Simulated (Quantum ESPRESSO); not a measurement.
# CaB6 (Pm-3m): phonons by level of theory, part 2 of 4

Wanted: the same phonon run on CaB6 (Pm-3m) at several levels.

Quantum ESPRESSO 7.5; DFT LDA, scalar-relativistic, plane waves, PseudoDojo norm-conserving pseudopotentials.

So far. Step 2 (A probe with smearing): A gap of 0.11 eV on this mesh is too small to trust, so smearing is kept; the start stands at -4.5 GPa. Step 4 (Self-consistent run for the response): The cell stands at -0.11 GPa, close enough for phonons.

The database entry behind the starting cell differs from later determinations by our own check (0.1 to 0.3 % short, old inner coordinate), so it need not match the best structure at ambient conditions.

**5. Linear response at Γ**

At q = 0 one unit cell holds all displacements; symmetry groups them into irreducible representations that are solved one by one. With smeared occupations no response to a homogeneous field can be asked.

Input file ph.in:

```
phonons
&inputph
   prefix = 'x'
   outdir = './tmp'
   fildyn = 'g.dyn'
   tr2_ph = 1.0d-18
   alpha_mix(1) = 0.4
   nmix_ph = 8
/
0.000000000000 0.000000000000 0.000000000000
```

Command:

```sh
> OMP_NUM_THREADS=1 mpirun -n 4 ph.x -nk 4 -in ph.in > ph.out
```

Output:

```text
[banners, grids, parts of the stress and lines that vanish by symmetry left out]
[banner, memory and clock lines left out]
Program PHONON v.7.5

     ./tmp/x.save/

     IMPORTANT: XC functional enforced from input :
     Exchange-correlation= PW
                           (   1   4   0   0   0   0   0)
     Any further DFT definition will be discarded
     Please, verify this is what you really want

     G-vector sticks info

     Reading collected, re-writing distributed wavefunctions in ./tmp/

     Number and degeneracy of irreps per q-point
       N         xq(1)         xq(2)         xq(3)   N irreps
       1   0.000000000   0.000000000   0.000000000       8
        1   2   3   3   3   3   3   3

     Calculation of q =    0.0000000   0.0000000   0.0000000

     phonons

     bravais-lattice index     =            0
     lattice parameter (alat)  =       7.7264  a.u.
     unit-cell volume          =     461.2484 (a.u.)^3
     number of atoms/cell      =            7
     number of atomic types    =            2
     kinetic-energy cut-off    =      76.0000  Ry
     charge density cut-off    =     304.0000  Ry
     convergence threshold     =      1.0E-18
     beta                      =       0.4000
     number of iterations used =            8
     Exchange-correlation= PW
                           (   1   4   0   0   0   0   0)

     celldm(1)=    7.72642  celldm(2)=    0.00000  celldm(3)=    0.00000
     celldm(4)=    0.00000  celldm(5)=    0.00000  celldm(6)=    0.00000

     crystal axes: (cart. coord. in units of alat)
               a(1) = (  1.0000  0.0000  0.0000 )
               a(2) = (  0.0000  1.0000  0.0000 )
               a(3) = (  0.0000  0.0000  1.0000 )

     reciprocal axes: (cart. coord. in units 2 pi/alat)
               b(1) = (  1.0000  0.0000  0.0000 )
               b(2) = (  0.0000  1.0000  0.0000 )
               b(3) = (  0.0000  0.0000  1.0000 )

     Atoms inside the unit cell:

     Cartesian axes

     site n.  atom      mass           positions (alat units)
        1  Ca     40.0780   tau(    1) = (    0.50000    0.50000    0.50000  )
        2  B      10.8100   tau(    2) = (    0.00000    0.00000    0.29837  )
        3  B      10.8100   tau(    3) = (    0.00000    0.00000    0.70163  )
        4  B      10.8100   tau(    4) = (    0.29837    0.00000    0.00000  )
        5  B      10.8100   tau(    5) = (    0.70163    0.00000    0.00000  )
        6  B      10.8100   tau(    6) = (    0.00000    0.29837    0.00000  )
        7  B      10.8100   tau(    7) = (    0.00000    0.70163    0.00000  )

     Computing dynamical matrix for
                    q = (   0.0000000   0.0000000   0.0000000 )

     49 Sym.Ops. (with q -> -q+G )

     G cutoff =  459.6957  (  41347 G-vectors)     FFT grid: ( 45, 45, 45)

     number of k points=    35  Gaussian smearing, width (Ry)=  0.0020
                       cart. coord. in units 2pi/alat
        k(    1) = (   0.0000000   0.0000000   0.0000000), wk =   0.0039062
        k(    2) = (   0.0000000   0.0000000   0.1250000), wk =   0.0234375
        k(    3) = (   0.0000000   0.0000000   0.2500000), wk =   0.0234375
        [... further k-points left out ...]

     PseudoPot. # 1 for Ca read from file:
     ./pseudo/Ca.upf
     Pseudo is Norm-conserving + core correction, Zval = 10.0
     Using radial grid of 1724 points,  6 beta functions with:
                l(1) =   0
                l(2) =   0
                l(3) =   1
                l(4) =   1
                l(5) =   2
                l(6) =   2

     PseudoPot. # 2 for B  read from file:
     ./pseudo/B.upf
     Pseudo is Norm-conserving + core correction, Zval =  3.0
     Using radial grid of 1498 points,  4 beta functions with:
                l(1) =   0
                l(2) =   0
                l(3) =   1
                l(4) =   1

     Mode symmetry, O_h (m-3m)  point group:

     Atomic displacements:
     There are    8 irreducible representations

     Representation     1      1 modes -  To be done

     Representation     2      2 modes -  To be done

     Representation     3      3 modes -  To be done

     Representation     4      3 modes -  To be done

     Representation     5      3 modes -  To be done

     Representation     6      3 modes -  To be done

     Representation     7      3 modes -  To be done

     Representation     8      3 modes -  To be done

     Alpha used in Ewald sum =   2.8000

     Representation #   1 mode #   1

     Self-consistent Calculation

     Pert. #  1: Fermi energy shift (Ry) =    -1.6903E-01     0.0000E+00

      iter #   1   av.it.:   6.4
      thresh= 1.000E-02 alpha_mix =  0.400 |ddv_scf|^2 =  2.859E-06

     Pert. #  1: Fermi energy shift (Ry) =    -2.2205E-02     0.0000E+00

      iter #   2   av.it.:  11.6
      thresh= 1.691E-04 alpha_mix =  0.400 |ddv_scf|^2 =  9.299E-08

     Pert. #  1: Fermi energy shift (Ry) =    -4.1300E-02     0.0000E+00

      iter #   3   av.it.:  11.7
      thresh= 3.049E-05 alpha_mix =  0.400 |ddv_scf|^2 =  4.185E-09

     Pert. #  1: Fermi energy shift (Ry) =    -4.2808E-02     0.0000E+00

      iter #   4   av.it.:  12.5
      thresh= 6.469E-06 alpha_mix =  0.400 |ddv_scf|^2 =  6.687E-11

     Pert. #  1: Fermi energy shift (Ry) =    -4.3462E-02     0.0000E+00

      iter #   5   av.it.:  12.3
      thresh= 8.177E-07 alpha_mix =  0.400 |ddv_scf|^2 =  3.105E-12

     Pert. #  1: Fermi energy shift (Ry) =    -4.3347E-02     0.0000E+00

      iter #   6   av.it.:  11.9
      thresh= 1.762E-07 alpha_mix =  0.400 |ddv_scf|^2 =  1.256E-13

     Pert. #  1: Fermi energy shift (Ry) =    -4.3328E-02     0.0000E+00

      iter #   7   av.it.:  12.4
      thresh= 3.544E-08 alpha_mix =  0.400 |ddv_scf|^2 =  2.377E-15

     Pert. #  1: Fermi energy shift (Ry) =    -4.3342E-02     0.0000E+00

      iter #   8   av.it.:  12.3
      thresh= 4.876E-09 alpha_mix =  0.400 |ddv_scf|^2 =  1.155E-17

     Pert. #  1: Fermi energy shift (Ry) =    -4.3342E-02     0.0000E+00

      iter #   9   av.it.:  11.3
      thresh= 3.398E-10 alpha_mix =  0.400 |ddv_scf|^2 =  2.769E-18

     Pert. #  1: Fermi energy shift (Ry) =    -4.3342E-02     0.0000E+00

      iter #  10   av.it.:  12.0
      thresh= 1.664E-10 alpha_mix =  0.400 |ddv_scf|^2 =  1.081E-20

     End of self-consistent calculation

     Convergence has been achieved

     Representation #   2 modes #   2   3

     Self-consistent Calculation
      iter #   1   av.it.:   5.9
      thresh= 1.000E-02 alpha_mix =  0.400 |ddv_scf|^2 =  2.464E-07
      iter #   2   av.it.:  12.8
      thresh= 4.963E-05 alpha_mix =  0.400 |ddv_scf|^2 =  2.231E-09
      iter #   3   av.it.:  12.9
      thresh= 4.724E-06 alpha_mix =  0.400 |ddv_scf|^2 =  2.941E-10
      iter #   4   av.it.:  13.8
      thresh= 1.715E-06 alpha_mix =  0.400 |ddv_scf|^2 =  3.124E-12
[...]
End of self-consistent calculation

     Convergence has been achieved

     Representation #   3 modes #   4   5   6

     Self-consistent Calculation
[...]
End of self-consistent calculation

     Convergence has been achieved

     Representation #   4 modes #   7   8   9

     Self-consistent Calculation
[...]
End of self-consistent calculation

     Convergence has been achieved

     Representation #   5 modes #  10  11  12

     Self-consistent Calculation
[...]
End of self-consistent calculation

     Convergence has been achieved

     Representation #   6 modes #  13  14  15

     Self-consistent Calculation
[...]
End of self-consistent calculation

     Convergence has been achieved

     Representation #   7 modes #  16  17  18

     Self-consistent Calculation
[...]
End of self-consistent calculation

     Convergence has been achieved

     Representation #   8 modes #  19  20  21

     Self-consistent Calculation
      iter #   1   av.it.:   5.4
      thresh= 1.000E-02 alpha_mix =  0.400 |ddv_scf|^2 =  1.237E-08
      iter #   2   av.it.:  13.3
      thresh= 1.112E-05 alpha_mix =  0.400 |ddv_scf|^2 =  1.714E-09
      iter #   3   av.it.:  14.0
      thresh= 4.140E-06 alpha_mix =  0.400 |ddv_scf|^2 =  9.181E-12
      iter #   4   av.it.:  14.2
      thresh= 3.030E-07 alpha_mix =  0.400 |ddv_scf|^2 =  3.878E-14
      iter #   5   av.it.:  13.8
      thresh= 1.969E-08 alpha_mix =  0.400 |ddv_scf|^2 =  4.403E-15
      iter #   6   av.it.:  14.2
      thresh= 6.636E-09 alpha_mix =  0.400 |ddv_scf|^2 =  1.655E-18
      iter #   7   av.it.:  14.1
      thresh= 1.286E-10 alpha_mix =  0.400 |ddv_scf|^2 =  4.584E-19

     End of self-consistent calculation

     Convergence has been achieved

     Number of q in the star =    1
     List of q in the star:
          1   0.000000000   0.000000000   0.000000000

     Diagonalizing the dynamical matrix

     q = (    0.000000000   0.000000000   0.000000000 )

 **************************************************************************
     freq (    1) =       0.053631 [THz] =       1.788929 [cm-1]
     freq (    2) =       0.053631 [THz] =       1.788929 [cm-1]
     freq (    3) =       0.053631 [THz] =       1.788929 [cm-1]
     freq (    4) =       3.619127 [THz] =     120.721091 [cm-1]
     freq (    5) =       3.619127 [THz] =     120.721091 [cm-1]
     freq (    6) =       3.619127 [THz] =     120.721091 [cm-1]
     freq (    7) =      14.738693 [THz] =     491.629874 [cm-1]
     freq (    8) =      14.738693 [THz] =     491.629874 [cm-1]
     freq (    9) =      14.738693 [THz] =     491.629874 [cm-1]
     freq (   10) =      17.771568 [THz] =     592.795698 [cm-1]
     freq (   11) =      17.771568 [THz] =     592.795698 [cm-1]
     freq (   12) =      17.771568 [THz] =     592.795698 [cm-1]
     freq (   13) =      24.228300 [THz] =     808.169113 [cm-1]
     freq (   14) =      24.228300 [THz] =     808.169113 [cm-1]
     freq (   15) =      24.228300 [THz] =     808.169113 [cm-1]
     freq (   16) =      27.025760 [THz] =     901.482304 [cm-1]
     freq (   17) =      27.025760 [THz] =     901.482304 [cm-1]
     freq (   18) =      27.025760 [THz] =     901.482304 [cm-1]
     freq (   19) =      35.244578 [THz] =    1175.632575 [cm-1]
     freq (   20) =      35.244578 [THz] =    1175.632575 [cm-1]
     freq (   21) =      37.873491 [THz] =    1263.323688 [cm-1]
 **************************************************************************

     Mode symmetry, O_h (m-3m)  point group:

     freq (   1-   3) =          1.8  [cm-1]   --> T_1u G_15  G_4- I
     freq (   4-   6) =        120.7  [cm-1]   --> T_1u G_15  G_4- I
     freq (   7-   9) =        491.6  [cm-1]   --> T_2u G_25  G_5-
     freq (  10-  12) =        592.8  [cm-1]   --> T_1g G_15' G_4+
     freq (  13-  15) =        808.2  [cm-1]   --> T_2g G_25' G_5+ R
     freq (  16-  18) =        901.5  [cm-1]   --> T_1u G_15  G_4- I
     freq (  19-  20) =       1175.6  [cm-1]   --> E_g  G_12  G_3+ R
     freq (  21-  21) =       1263.3  [cm-1]   --> A_1g G_1   G_1+ R
```

The job ended after 14 min (4 MPI ranks of Arm Neoverse V1, shared host; 55 min of CPU time).

Numbers from this step:

- largest acoustic frequency at the zone centre before the sum rule: 1.79 cm⁻¹
- highest optical zone-centre mode (no LO-TO term): 1263 cm⁻¹
- lowest optical zone-centre mode: 120.7 cm⁻¹

The acoustic modes at Γ come out as far as 1.8 cm⁻¹ from zero, where they should vanish, a small numerical error.

**6. Zone-centre analysis**

A rigid shift of the crystal must cost nothing, but grids and finite bases break this; the acoustic sum rule is imposed before the matrix is diagonalised again.

Input file dynmat.in:

```
&input
   fildyn = 'g.dyn'
   asr = 'crystal'
   fileig = 'dynmat.eig'
/
```

Command:

```sh
> dynmat.x -in dynmat.in > dynmat.out
```

Output:

```text
[banner, memory and clock lines left out]
Program DYNMAT v.7.5

     Reading Dynamical Matrix from file g.dyn
     ...Force constants read
     ...epsilon and Z* not read (not found on file)
     Acoustic Sum Rule: || Z*(ASR) - Z*(orig)|| =    0.000000E+00
     Acoustic Sum Rule: ||dyn(ASR) - dyn(orig)||=    6.940670E-06
     A direction for q was not specified:TO-LO splitting will be absent

     Polarizability (A^3 units)
     multiply by 1.000000 for Clausius-Mossotti correction
         0.000000    0.000000    0.000000
         0.000000    0.000000    0.000000
         0.000000    0.000000    0.000000

     IR activities are in (D/A)^2/amu units

# mode   [cm-1]    [THz]      IR
    1     -0.00   -0.0000    0.0000
    2     -0.00   -0.0000    0.0000
    3      0.00    0.0000    0.0000
    4    120.72    3.6191    0.0000
    5    120.72    3.6191    0.0000
    6    120.72    3.6191    0.0000
    7    491.63   14.7387    0.0000
    8    491.63   14.7387    0.0000
    9    491.63   14.7387    0.0000
   10    592.80   17.7716    0.0000
   11    592.80   17.7716    0.0000
   12    592.80   17.7716    0.0000
   13    808.17   24.2283    0.0000
   14    808.17   24.2283    0.0000
   15    808.17   24.2283    0.0000
   16    901.48   27.0258    0.0000
   17    901.48   27.0258    0.0000
   18    901.48   27.0258    0.0000
   19   1175.63   35.2446    0.0000
   20   1175.63   35.2446    0.0000
   21   1263.32   37.8735    0.0000

[end of the log left out, with the tail of the file of modes that dynmat.x writes under the same name]
```

Elapsed: 0.46 s, on 1 thread.

Unit eigenvectors of the mass-weighted matrix after the sum rule; no LO-TO term. The modes at Γ (shares of kinetic energy by element, %):

```
mode  frequency (cm⁻¹)  symmetry  Ca %  B %
   1               0.0  acoustic    38   62
   2               0.0  acoustic    38   62
   3               0.0  acoustic    38   62
   4             120.7       T1u    62   38
   5             120.7       T1u    62   38
   6             120.7       T1u    62   38
   7             491.6       T2u     0  100
   8             491.6       T2u     0  100
   9             491.6       T2u     0  100
  10             592.8       T1g     0  100
  11             592.8       T1g     0  100
  12             592.8       T1g     0  100
  13             808.2       T2g     0  100
  14             808.2       T2g     0  100
  15             808.2       T2g     0  100
  16             901.5       T1u     0  100
  17             901.5       T1u     0  100
  18             901.5       T1u     0  100
  19            1175.6        Eg     0  100
  20            1175.6        Eg     0  100
  21            1263.3       A1g     0  100
```

Displacements in mode 4 (120.7 cm⁻¹), the largest set to 1:
```
Ca1  0.00  0.00  1.00
B2   0.00  0.00 -0.63
B3   0.00  0.00 -0.63
B4   0.00  0.00 -0.61
B5   0.00  0.00 -0.61
B6   0.00  0.00 -0.61
B7   0.00  0.00 -0.61
```

Displacements in mode 10 (592.8 cm⁻¹), the largest set to 1:
```
Ca1  0.00  0.00  0.00
B2  -0.01  1.00  0.00
B3   0.01 -1.00  0.00
B4   0.00  0.06  0.01
B5   0.00 -0.06 -0.01
B6  -0.06  0.00 -1.00
B7   0.06  0.00  1.00
```

The rule moves no optical mode by more than 0.1 cm⁻¹.

**7. Relaxing the cell and atoms, PBEsol, PseudoDojo NC**

Each level has its own equilibrium cell, and frequencies belong to that cell.

The potential files change with the level, under the same file names as before.

This step: DFT PBEsol, scalar-relativistic, plane waves, PseudoDojo norm-conserving pseudopotentials (Quantum ESPRESSO 7.5).

Input file relax.in:

```
&control
   calculation = 'vc-relax'
   prefix = 'x'
   outdir = './tmp'
   pseudo_dir = './pseudo'
   tprnfor = .true.
   tstress = .true.
   forc_conv_thr = 2.0d-05
   etot_conv_thr = 1.0d-07
   nstep = 40
/
&system
   ibrav = 0
   nat = 7
   ntyp = 2
   ecutwfc = 91
   occupations = 'smearing'
   smearing = 'gaussian'
   degauss = 0.002
/
&electrons
   conv_thr = 1.0d-11
   mixing_beta = 0.7
   electron_maxstep = 100
/
&ions
/
&cell
   press_conv_thr = 0.2
/
ATOMIC_SPECIES
 Ca     40.0780  Ca.upf
 B      10.8100  B.upf
CELL_PARAMETERS angstrom
     4.088645053    0.000000000    0.000000000
     0.000000000    4.088645053    0.000000000
     0.000000000    0.000000000    4.088645053
ATOMIC_POSITIONS crystal
 Ca     0.500000000   0.500000000   0.500000000
 B      0.000000000   0.000000000   0.298372910
 B      0.000000000   0.000000000   0.701627090
 B      0.298372910   0.000000000   0.000000000
 B      0.701627090   0.000000000   0.000000000
 B      0.000000000   0.298372910   0.000000000
 B      0.000000000   0.701627090   0.000000000
K_POINTS automatic
 8 8 8 0 0 0
```

Command:

```sh
> OMP_NUM_THREADS=1 mpirun -n 4 pw.x -nk 4 -in relax.in > relax.out
```

Output:

```text
[banners, grids, parts of the stress and lines that vanish by symmetry left out]
[banner, memory and clock lines left out]
Program PWSCF v.7.5

[...]
kinetic-energy cutoff     =      91.0000  Ry
     charge density cutoff     =     364.0000  Ry
     scf convergence threshold =      1.0E-11
[...]
energy convergence thresh.=      1.0E-07
     force convergence thresh. =      2.0E-05
     press convergence thresh. =      2.0E-01
     Exchange-correlation= PBESOL
                           (   1   4  10   8   0   0   0)
[...]
48 Sym. Ops., with inversion, found
[...]
number of k points=    35  Gaussian smearing, width (Ry)=  0.0020
[...]
c_bands:  1 eigenvalues not converged
     c_bands:  2 eigenvalues not converged
     c_bands:  2 eigenvalues not converged
     c_bands:  1 eigenvalues not converged
[...]
c_bands:  3 eigenvalues not converged
[...]
c_bands:  1 eigenvalues not converged
[...]
End of self-consistent calculation
[...]
the Fermi energy is     8.4540 ev
!    total energy              =    -112.72474302 Ry
[...]
convergence has been achieved in  13 iterations
[...]
atom    1 type  1   force =     0.00000000    0.00000000    0.00000000
     atom    2 type  2   force =     0.00000000    0.00000000    0.00001930
     atom    3 type  2   force =     0.00000000    0.00000000   -0.00001930
     atom    4 type  2   force =     0.00001930    0.00000000   -0.00000000
     atom    5 type  2   force =    -0.00001930    0.00000000   -0.00000000
     atom    6 type  2   force =     0.00000000    0.00001930    0.00000000
     atom    7 type  2   force =     0.00000000   -0.00001930    0.00000000
     Total force =     0.000047     Total SCF correction =     0.000000
[...]
total   stress  (Ry/bohr**3)                   (kbar)     P=        0.01
[...]
XML data file, charge density, pseudopotentials, collected wavefunctions
```

Wall time 2 min (4 MPI ranks).

Relaxation path:

```
step  energy less that of the first step (eV)  largest force (eV/Å)  pressure (GPa)  volume (Å³)
   1                                   0.0000                0.1704            5.14        68.35
   2                                  -0.0310                0.1988            0.52        70.16
   3                                  -0.0336                0.0286           -0.03        70.52
   4                                  -0.0337                0.0014            0.00        70.49
   5                                  -0.0337                0.0005            0.00        70.49
   6                                  -0.0337                0.0005            0.00        70.49
```

```
conventional cell, symmetrised  before  after  change
                         a (Å)   4.089  4.131  +1.0 %
                         b (Å)   4.089  4.131  +1.0 %
                         c (Å)   4.089  4.131  +1.0 %
              volume (Å³/atom)    9.76  10.07  +3.1 %
```

The relaxed structure:

```cif
data_structure
_symmetry_space_group_name_H-M 'P 1'
_symmetry_Int_Tables_number 1
_cell_length_a 4.1310
_cell_length_b 4.1310
_cell_length_c 4.1310
_cell_angle_alpha 90.000
_cell_angle_beta 90.000
_cell_angle_gamma 90.000
_cell_volume 70.49
loop_
_atom_site_label
_atom_site_type_symbol
_atom_site_fract_x
_atom_site_fract_y
_atom_site_fract_z
_atom_site_occupancy
Ca1 Ca 0.50000 0.50000 0.50000 1
B2 B 0.00000 0.00000 0.29838 1
B3 B 0.00000 0.00000 0.70162 1
B4 B 0.29838 0.00000 0.00000 1
B5 B 0.70162 0.00000 0.00000 1
B6 B 0.00000 0.29838 0.00000 1
B7 B 0.00000 0.70162 0.00000 1
```

Numbers from this step:

- volume per atom: 10.07 Å³
- pressure: 0.001 GPa
- gap on the k-mesh: 0.06790 eV

The volume changes by +3.1 % from the cell with which this run began.

[end of part 2 of 4]

[Host names and launcher messages were left out of these logs when they were recorded.]

[Logs are printed without paths, hosts, clocks, repeated set-up lines and the standing remarks that a program may print on its own settings, such as how far it seeks lower states.]

[Hosts, paths, dates, database ids (printed as entryN), source tags and the programs' standing remarks are cut or masked in the printed files.]
